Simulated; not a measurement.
## Monolayer GeS, strain -1 %: surface electronic structure

How far below the vacuum do the levels of monolayer GeS, strain -1 % lie, and where along the normal do they sit?

Program: an electronic-structure code. Level of theory: DFT, PBEsol, plane-wave PAW, scalar-relativistic; PAW set soft_1. Results are calculated unless marked as measured.

## 1. Starting point

It takes space group Pnma (No. 62, orthorhombic). The conventional cell has a = 10.481 Å, b = 3.646 Å, c = 4.299 Å, α = 90.00°, β = 90.00°, γ = 90.00°. Nearest to Ge lie 3 S at 2.44 to 2.45 Å. Nearest to S lie 3 Ge at 2.44 to 2.45 Å. Farther neighbours and most contacts between anions are not listed.

## 2. The crystal that the slab is cut from

The crystal itself, as given and without relaxation, is the reference for what the surface changes.

Input file input.yaml:

```yaml
crystal:
  lattice:
    - [10.481, 0.0, 0.0]
    - [0.0, 3.646, 0.0]
    - [0.0, 0.0, 4.299]
  atoms:
    - { symbol: Ge, position: [0.8779, 0.75, 0.8723] }
    - { symbol: Ge, position: [0.6221, 0.25, 0.3723] }
    - { symbol: Ge, position: [0.3779, 0.75, 0.6277] }
    - { symbol: Ge, position: [0.1221, 0.25, 0.1277] }
    - { symbol: S, position: [0.1505, 0.75, 0.4977] }
    - { symbol: S, position: [0.3495, 0.25, 0.9977] }
    - { symbol: S, position: [0.6505, 0.75, 0.0023] }
    - { symbol: S, position: [0.8495, 0.25, 0.5023] }
kpoints:
  mp_grid: { grid: [4, 8, 6] }
scf:
  occupations: { method: fermi_dirac, width: 0.02 }
  n_extra_bands: 12
hamiltonian:
  xc: pbesol
  pseudopotentials: { kind: paw, paw: { folder: soft_1 }, xc_functional: pbe }
output:
  forces: true
  stress: true
  dos:
    projected: true
    de: 0.05
    e_range: [-30, 12]
    nscf_kmesh: { grid: [4, 12, 10] }
```

The run is started by

```console
> dft run input.yaml --threads 4 --pin off --max-ram 11264MiB --backend cpu --events-out ev --progress --plain --runs-dir out
```

Numbers of over 12 decimals in the logs are rounded to 6 here.

The program printed:

```text
scf.n_extra_bands = 12 over 40 filled bands (N_el = 80.0): the run solves 52 bands
Engine: dft, x86_64-unknown-linux-gnu
Pseudopotentials: kind: paw
Pseudopotential: Ge, paw, valence charge 14, recommended cutoff 420 eV (normal), soft_1/Ge.paw
Pseudopotential: S, paw, valence charge 6, recommended cutoff 420 eV (normal), soft_1/S.paw
Functional definition: PBEsol
  exchange = pbesol_x
  correlation = pbesol_c
Crystal: 8 atoms, lattice volume = 164.281 Å³
Basis set: ecut = 420 eV, 3225 PW (Γ), exchange–correlation on 144×50×60 points (8 copies of the dense FFT grid, shifted against one another)
Bands: 52, of which v1, the nominal top of the filled ones, is band 40 counted from 1 (39 counted from 0)
Symmetry: 8 space group operations
Space group: Pnma (ITA 62), of the structure as read, at distance tolerance 5.5e-5 Å
k-points: 60 of 192
Non-local potential: Ge, projectors of the file, l = 0: 2, l = 1: 2, l = 2: 3, l = 3: 1
Non-local potential: S, projectors of the file, l = 0: 2, l = 1: 2, l = 2: 1
PAW form: soft (Blöchl's): semilocal exchange-correlation on the pseudo side does not see the compensation charge
PAW frozen core: Ge, regenerated for the run's functional, and the local potential with it (the file was generated under x = pbe(κ = 0.804, μ = 0.219515), c = pbe(β = 0.066725))
PAW frozen core: S, regenerated for the run's functional, and the local potential with it (the file was generated under x = pbe(κ = 0.804, μ = 0.219515), c = pbe(β = 0.066725))
PAW one-centre angular grid: Ge, 590 points (default); XC on 64 Gauss nodes
PAW one-centre angular grid: S, 110 points (default); XC on 64 Gauss nodes
Initial density: superposition of atomic densities (chi_scale 0.1, normalization cell, long waves kept (reshape's long-wave potential 0.02 eV rms))
Initial wavefunctions: pseudopotential atomic-orbital guess
Functional: x = pbesol(κ = 0.804, μ = 0.123457), c = pbesol(β = 0.046)
SCF iter   1: F=—  HF=-20556.305798 eV  |F-HF|=—  |Δ(HF+E_count)|=         —  Δρ=2.88e-2  dr2=1.13e0  ethr=3.10e-3  ⟨swp⟩=6.2  Hψ=12652  notcnv=0  defer=7
preconditioner: auto → Resta (q_TF=auto, 2.420 Å⁻¹)  ε∞=2.8  [insulator: Δε(μ)=1.089 eV  Ē_g=19.196 eV  σ=0.020 eV  W_gap=1.00  n_scr=44 (ndim 8)  ℏωp=25.9 eV  f_vac=0.000  D(μ)=0.00/eV (n_scr^D=0)  ε∞_Penn≈2.8]
SCF iter   2: F=—  HF=-20556.060306 eV  |F-HF|=—  |Δ(HF+E_count)|=   2.45e-1  Δρ=1.48e-2  dr2=2.74e-1  ethr=1.42e-3  ⟨swp⟩=2.1  Hψ=4006  notcnv=0  defer=326
SCF iter   3: F=—  HF=-20556.006093 eV  |F-HF|=—  |Δ(HF+E_count)|=   5.42e-2  Δρ=2.36e-3  dr2=7.89e-3  ethr=3.42e-4  ⟨swp⟩=3.2  Hψ=5629  notcnv=0  defer=326
SCF iter   4: F=—  HF=-20556.003793 eV  |F-HF|=—  |Δ(HF+E_count)|=   2.30e-3  Δρ=9.31e-4  dr2=1.28e-3  ethr=9.87e-6  ⟨swp⟩=2.0  Hψ=5588  notcnv=0  defer=326
SCF iter   5: F=—  HF=-20556.003688 eV  |F-HF|=—  |Δ(HF+E_count)|=   1.05e-4  Δρ=2.52e-4  dr2=1.09e-4  ethr=1.60e-6  ⟨swp⟩=2.0  Hψ=5194  notcnv=0  defer=326
SCF iter   6: F=—  HF=-20556.003726 eV  |F-HF|=—  |Δ(HF+E_count)|=   3.81e-5  Δρ=6.56e-5  dr2=5.54e-6  ethr=1.37e-7  ⟨swp⟩=3.0  Hψ=5194  notcnv=0  defer=326
SCF iter   7: F=—  HF=-20556.003798 eV  |F-HF|=—  |Δ(HF+E_count)|=   7.23e-5  Δρ=1.06e-5  dr2=1.75e-7  ethr=6.92e-9  ⟨swp⟩=2.0  Hψ=4116  notcnv=0  defer=326
SCF iter   8: F=-20556.003798 eV  HF=-20556.003798 eV  |F-HF|=3.61e-9  |Δ(HF+E_count)|=   1.29e-7  Δρ=2.08e-6  dr2=8.37e-9  ethr=1.25e-10  ⟨swp⟩=11.9  Hψ=14905  notcnv=0
SCF 1 converged in 8 iterations: F = -20556.003798 eV  dr2 = 8.37e-9
  greatest PAW one-centre occupation: 0.998 electrons in one spin orbital (limit 2), on the Ge atom at site 2 (counted from 0), in its partial waves of l = 2
NSCF: frozen V_eff on 126 k-points
SCF converged after 8 iterations
Free energy (F): -20556.003798 eV
Harris-Foulkes:  -20556.003798 eV  (|F-HF|=3.61e-9)
Internal energy: -20556.003798 eV  (E = F + TS)
E sigma→0 (E₀):  -20556.003798 eV
Fermi energy:    7.978870 eV
--- Per-component energies (eV) ---
  E_band       = -609.350538
  E_kinetic    = 785.185656
  E_local      = -9403.090311  (includes V_loc(G=0)·N_el)
  E_nonlocal   = 998.060759
  E_hartree    = 4382.118745
  E_xc         = -637.007433
  E_vxc        = -590.594204  (∫ρ·V_xc dr)
  E_paw        = -10235.114295  (= ΣΔE_a)
  E_vpaw       = -1163.149086  (= ΣTr[D̂ρ^β])
  E_aug_tail   = 0.000068  (compensation charges beyond the density's cutoff)
  E_ewald      = -6450.076537
  E_core_change = 3.919549  (= ΣΔE_core)
  E_smearing   = -0.000000  (= −TS)
  E_closure    = -0.000000  (closes the sum)
  Σ components = -20556.003798   (vs F -20556.003798, Δ=0.00e0)
--- Forces (eV/Å), atoms counted from 1 ---
  atom   1  Ge     0.04263162     0.00000000     0.07058997
  atom   2  Ge    -0.04263162     0.00000000     0.07058997
  atom   3  Ge     0.04263162    -0.00000000    -0.07058997
  atom   4  Ge    -0.04263162    -0.00000000    -0.07058997
  atom   5  S     -0.01809704     0.00000000     0.07663743
  atom   6  S      0.01809704     0.00000000     0.07663743
  atom   7  S     -0.01809704    -0.00000000    -0.07663743
  atom   8  S      0.01809704    -0.00000000    -0.07663743
  max |Σ_I F_I| component: 3.47e-18 eV/Å
--- Stress (GPa, compression-positive) ---
       -1.145622       0.000000      -0.000000
        0.000000      -0.830788      -0.000000
       -0.000000      -0.000000      -0.930421
  P = ⅓ Tr σ = -0.9689 GPa (-9.689 kbar)
--- Band table (eV; the first three rows and the last of 60) ---
  k-point 0: bands = [... 36 lower, 5.7906, 6.5906, 6.6005, 7.4484, 8.5015, 9.9292, 10.1248, 10.4282, ... 8 higher]
  k-point 1: bands = [... 36 lower, 5.8621, 6.1259, 7.0318, 7.3400, 8.6365, 9.7582, 10.1585, 10.2517, ... 8 higher]
  k-point 2: bands = [... 36 lower, 5.8363, 6.9881, 7.0383, 7.4163, 8.9460, 9.2807, 9.5014, 9.9647, ... 8 higher]
  k-point 59: bands = [... 36 lower, 6.0069, 6.0069, 6.0069, 6.0069, 10.2116, 10.2116, 10.2116, 10.2116, ... 8 higher]
```

It took 10 s on 4 threads of Intel Xeon 6975P-C (Granite Rapids), shared host; peak memory 0.81 GiB.

In the SCF lines HF is the Harris–Foulkes energy and dr2 the Hartree energy of the density residual, in eV; the loop may stop once dr2 is under the threshold and the program's other checks hold. Hψ counts applications of the Hamiltonian.

This step gave:

* free energy: -20556.0038 eV
* Fermi energy: 7.979 eV
* symmetry operations: 8
* pressure: -0.9689 GPa
* gap on the k-mesh: 1.053 eV
* zero of energy: valence-band maximum
* share of occupied states in no projected shell: 0.0041 of the occupied states in the window

Recipe: projected DOS times atomic cross section and asymmetry factor (linear light, 0° from the polarisation), occupied states only, Fermi edge at 77 K, a Lorentzian width of 0.1 eV growing by 0.03 eV per eV of binding energy, and a resolution of 0.1 eV. Curves are cut 10 eV under the photon energy, above any shell that the free atom's threshold puts out of reach, or at the lower edge of the window: 11.2 eV at 21.2 eV, 25.9 eV at 40.8 eV, 25.9 eV at 1253.6 eV, 25.9 eV at 1486.7 eV and 25.9 eV at 5414.7 eV. Matrix elements of the solid and inelastic losses aren't modelled, nor non-dipole terms, which matter above 3 keV.

How the area divides among the shells (%):

```tsv
shell	21.2 eV	40.8 eV	1253.6 eV	1486.7 eV	5414.7 eV
Ge 4s	0.0	7.7	6.1	7.8	35.2
Ge 4p	20.9	4.9	3.1	3.6	6.2
Ge 3d	0.0	56.0	78.2	74.4	28.7
S 3s	0.0	19.6	8.1	9.7	27.0
S 3p	79.1	11.9	4.5	4.6	2.9
```

Cross sections used, in Mb an electron:

```tsv
shell	21.2 eV	40.8 eV	1253.6 eV	1486.7 eV	5414.7 eV
Ge 4s	0.0022	0.078	0.0010	7.4e-4	5.4e-5
Ge 4p	0.73	0.064	5.3e-4	3.6e-4	1.2e-5
Ge 3d	-	0.17	0.0034	0.0019	1.5e-5
S 3s	-	0.21	0.0014	9.8e-4	4.3e-5
S 3p	1.1	0.14	4.3e-4	2.5e-4	3.5e-6
```

## 3. Relaxing the atoms

System of this step: GeS. The cell holds 4 atoms: 2 Ge and 2 S. Cell: a = 3.610 Å, b = 4.256 Å, c = 17.681 Å, α = 90.0°, β = 90.0°, γ = 90.0°. It derives from GeS. How the cell was made: sheets cut from a layered crystal; 1 sheet; biaxial strain (%): -1. Regions: L1, 2 atoms (1 S and 1 Ge); L2, 2 atoms (1 Ge and 1 S). Vacuum lies along c.

Levels and vacuum steps follow bond lengths, so the atoms are relaxed first. A dispersion term is on.

Input file input.yaml:

```yaml
crystal:
  lattice:
    - [3.60954, 0.0, 0.0]
    - [0.0, 4.25601, 0.0]
    - [0.0, 0.0, 17.6810398]
  atoms:
    - { symbol: Ge, position: [0.75, 0.6277, 0.575816802] }
    - { symbol: S, position: [0.25, 0.9977, 0.558981797] }
    - { symbol: S, position: [0.75, 0.4977, 0.441018203] }
    - { symbol: Ge, position: [0.25, 0.1277, 0.424183198] }
kpoints:
  mp_grid: { grid: [6, 6, 1] }
scf:
  occupations: { method: fermi_dirac, width: 0.02 }
  n_extra_bands: 8
hamiltonian:
  xc: pbesol
  pseudopotentials: { kind: paw, paw: { folder: soft_1 }, xc_functional: pbe }
  dispersion: d3bj
output:
  forces: true
  write_potential: true
  volumetric_format: []
relax:
  f_tol: 0.03
  max_steps: 45
```

The program printed:

```text
[...]
Crystal: 4 atoms, lattice volume = 271.620 Å³
Basis set: ecut = 420 eV, 5257 PW (Γ), exchange–correlation on 50×60×240 points (8 copies of the dense FFT grid, shifted against one another)
Bands: 28, of which v1, the nominal top of the filled ones, is band 20 counted from 1 (19 counted from 0)
Symmetry: 4 space group operations
[...]
k-points: 16 of 36 (time reversal used)
[...]
SCF iter   1: F=—  HF=-10278.737885 eV  |F-HF|=—  |Δ(HF+E_count)|=         —  Δρ=1.96e-2  dr2=1.60e0  ethr=3.10e-3  ⟨swp⟩=9.4  Hψ=2657  notcnv=0
[...]
SCF iter   6: F=-10278.310251 eV  HF=-10278.310244 eV  |F-HF|=7.55e-6  |Δ(HF+E_count)|=   6.99e-5  Δρ=4.57e-5  dr2=6.12e-6  ethr=5.63e-8  ⟨swp⟩=12.9  Hψ=4103  notcnv=0
SCF 1 converged in 6 iterations: F = -10278.310251 eV  dr2 = 6.12e-6
[...]
relax step   1: F+E_penalty+E_count = -10278.31025141 eV  Δ(F+E_penalty+E_count) = +0.000e0 eV  max|allowed force component| = 2.567e-1 eV/Å  Δτ_max = 0.0000 Å  (6 SCF iters, dr2 threshold 2.25e-5 eV, accepted)
[...]
iter 1 solved again at ethr=3.16e-6 eV; its pass at ethr=3.10e-3 eV (dr2=1.27e-3 eV) is discarded
[...]
SCF iter   4: F=-10278.330639 eV  HF=-10278.330639 eV  |F-HF|=3.26e-7  |Δ(HF+E_count)|=   7.66e-6  Δρ=2.67e-5  dr2=1.76e-6  ethr=1.03e-8  ⟨swp⟩=10.8  Hψ=3440  notcnv=0
SCF 2 converged in 4 iterations: F = -10278.330639 eV  dr2 = 1.76e-6
[...]
relax step   2: F+E_penalty+E_count = -10278.33063866 eV  Δ(F+E_penalty+E_count) = -2.039e-2 eV  max|allowed force component| = 1.506e-1 eV/Å  Δτ_max = 0.0332 Å  (4 SCF iters, dr2 threshold 4.12e-6 eV, accepted)
SCF iter   1: F=—  HF=-10278.342351 eV  |F-HF|=—  |Δ(HF+E_count)|=         —  Δρ=1.95e-3  dr2=5.18e-3  ethr=1.21e-4  ⟨swp⟩=6.3  Hψ=1540  notcnv=0  defer=44
[...]
SCF iter   5: F=-10278.341788 eV  HF=-10278.341789 eV  |F-HF|=5.70e-7  |Δ(HF+E_count)|=   1.08e-6  Δρ=1.22e-5  dr2=7.45e-7  ethr=3.54e-9  ⟨swp⟩=12.0  Hψ=3453  notcnv=0
SCF 3 converged in 5 iterations: F = -10278.341788 eV  dr2 = 7.45e-7
  Residual-converged pass: ⟨swp⟩=1.0  Hψ=512  notcnv=0  max |occ|·‖R‖ = 7.0e-9 eV (tolerance 1.0e-8 eV)  dr2=7.45e-7  dr2_onsite=1.51e-7  max |Δocc| = 3.7e-29
relax step   3: F+E_penalty+E_count = -10278.34178806 eV  Δ(F+E_penalty+E_count) = -1.115e-2 eV  max|allowed force component| = 2.043e-2 eV/Å  Δτ_max = 0.0548 Å  (5 SCF iters, dr2 threshold 1.42e-6 eV, accepted)
[...]
SCF iter   2: F=-10278.341789 eV  HF=-10278.341788 eV  |F-HF|=3.18e-8  |Δ(HF+E_count)|=   2.31e-5  Δρ=4.23e-6  dr2=5.06e-8  ethr=2.50e-10  ⟨swp⟩=9.0  Hψ=3151  notcnv=0
SCF 4 converged in 2 iterations: F = -10278.341789 eV  dr2 = 5.06e-8
relax step   4: F+E_penalty+E_count = -10278.34178853 eV  Δ(F+E_penalty+E_count) = -4.694e-7 eV  max|allowed force component| = 2.062e-2 eV/Å  Δτ_max = 0.0000 Å  (2 SCF iters, accepted)
NSCF: frozen V_eff on 16 k-points
the band table was solved once a step of the walk had ended and its energy, with any forces and stress, was formed, with the checks that follow a solve (2961 applications of the Hamiltonian). They found nothing against the state; the energy, forces and stress were not computed again (output.eigenvalues in the input reference)
SCF converged after 2 iterations
Free energy (F): -10278.341789 eV
[...]
Internal energy: -10278.341789 eV  (E = F + TS)
E sigma→0 (E₀):  -10278.341789 eV
Fermi energy:    -0.415226 eV
[...]
--- Forces (eV/Å), atoms counted from 1 ---
  atom   1  Ge    -0.00000000     0.02062493    -0.01323380
  atom   2  S      0.00000000    -0.02061012    -0.00093087
  atom   3  S      0.00000000    -0.02061012     0.00093087
  atom   4  Ge    -0.00000000     0.02062493     0.01323380
  max |Σ_I F_I| component: 2.96e-5 eV/Å
--- Band table (eV; the first three rows and the last of 16) ---
  k-point 0: bands = [... 16 lower, -4.2964, -3.1015, -2.8235, -1.3332, 0.4076, 1.6701, 2.5499, 3.1567, ... 4 higher]
  k-point 1: bands = [... 16 lower, -4.1493, -2.8150, -2.3183, -1.6926, 0.6744, 1.8932, 1.9318, 2.8973, ... 4 higher]
  k-point 2: bands = [... 16 lower, -3.6195, -2.9003, -2.1935, -1.1692, 0.8649, 1.3081, 2.0310, 2.2388, ... 4 higher]
  k-point 15: bands = [... 16 lower, -5.1191, -5.1191, -2.6784, -2.6784, 2.3544, 2.3544, 3.7697, 3.7697, ... 4 higher]
--- Relaxed structure (4 steps of the walk, 4 accepted, 0 SCFs on fresh bases) ---
  F+E_penalty+E_count = -10278.34178853 eV   max|allowed force component| = 2.062e-2 eV/Å
  atoms:
    - { symbol: Ge, position: [0.750000, 0.618440, 0.571373] }
    - { symbol: S, position: [0.25, 1.006960, 0.561197] }
    - { symbol: S, position: [0.750000, 0.506960, 0.438803] }
    - { symbol: Ge, position: [0.25, 0.118440, 0.428627] }
```

Wall time 4.6 s (4 threads); peak memory 0.55 GiB; 16 s of CPU time.

The steps of the relaxation:

```tsv
step	energy less that of the first step (eV)	largest force component (eV/Å)
1	0.0000	0.2567
2	-0.0204	0.1506
3	-0.0315	0.0204
4	-0.0315	0.0206
```

Forces are held to the 4 operations that the run works with; a distortion that breaks them can't arise in this run.

The atoms that moved most (Å):

```tsv
atom	dx	dy	dz	length
Ge1	0.000	-0.039	-0.079	0.088
Ge4	0.000	-0.039	0.079	0.088
S2	0.000	0.039	0.039	0.056
S3	0.000	0.039	-0.039	0.056
```

The relaxed structure:

```cif
data_structure
_symmetry_space_group_name_H-M 'P 1'
_symmetry_Int_Tables_number 1
_cell_length_a 3.6095
_cell_length_b 4.2560
_cell_length_c 17.6810
_cell_angle_alpha 90.000
_cell_angle_beta 90.000
_cell_angle_gamma 90.000
_cell_volume 271.62
loop_
_atom_site_label
_atom_site_type_symbol
_atom_site_fract_x
_atom_site_fract_y
_atom_site_fract_z
_atom_site_occupancy
Ge1 Ge 0.75000 0.61844 0.57137 1
S2 S 0.25000 0.00696 0.56120 1
S3 S 0.75000 0.50696 0.43880 1
Ge4 Ge 0.25000 0.11844 0.42863 1
```

A gap read on the k-mesh alone can miss the band edges.

Numbers from this step:

```
free energy                                                         : -10278.3418 eV
Fermi energy                                                        : -0.4152 eV
symmetry operations                                                 : 4
gap on the k-mesh                                                   : 1.508 eV
ionisation potential, upper face                                    : 4.874 eV
upper vacuum level less the lowest empty level (Kohn–Sham affinity) : 3.366 eV
ionisation potential, lower face                                    : 4.874 eV
```

The relaxation ends 7.9 meV an atom lower, with a largest force component of 0.021 eV/Å.

(Part 1 of 3 ends here.)

[Logs are printed without paths, hosts, clocks, repeated set-up lines and the standing remarks that a program may print on its own settings, such as how far it seeks lower states.]

[Hosts, paths, dates, database ids (printed as entryN), source tags and the programs' standing remarks are cut or masked in the printed files.]

[Maps of the electrostatic potential energy from the program leave out the sawtooth potential of an applied field or a dipole correction, so their vacuum need not be flat; work functions include it.]
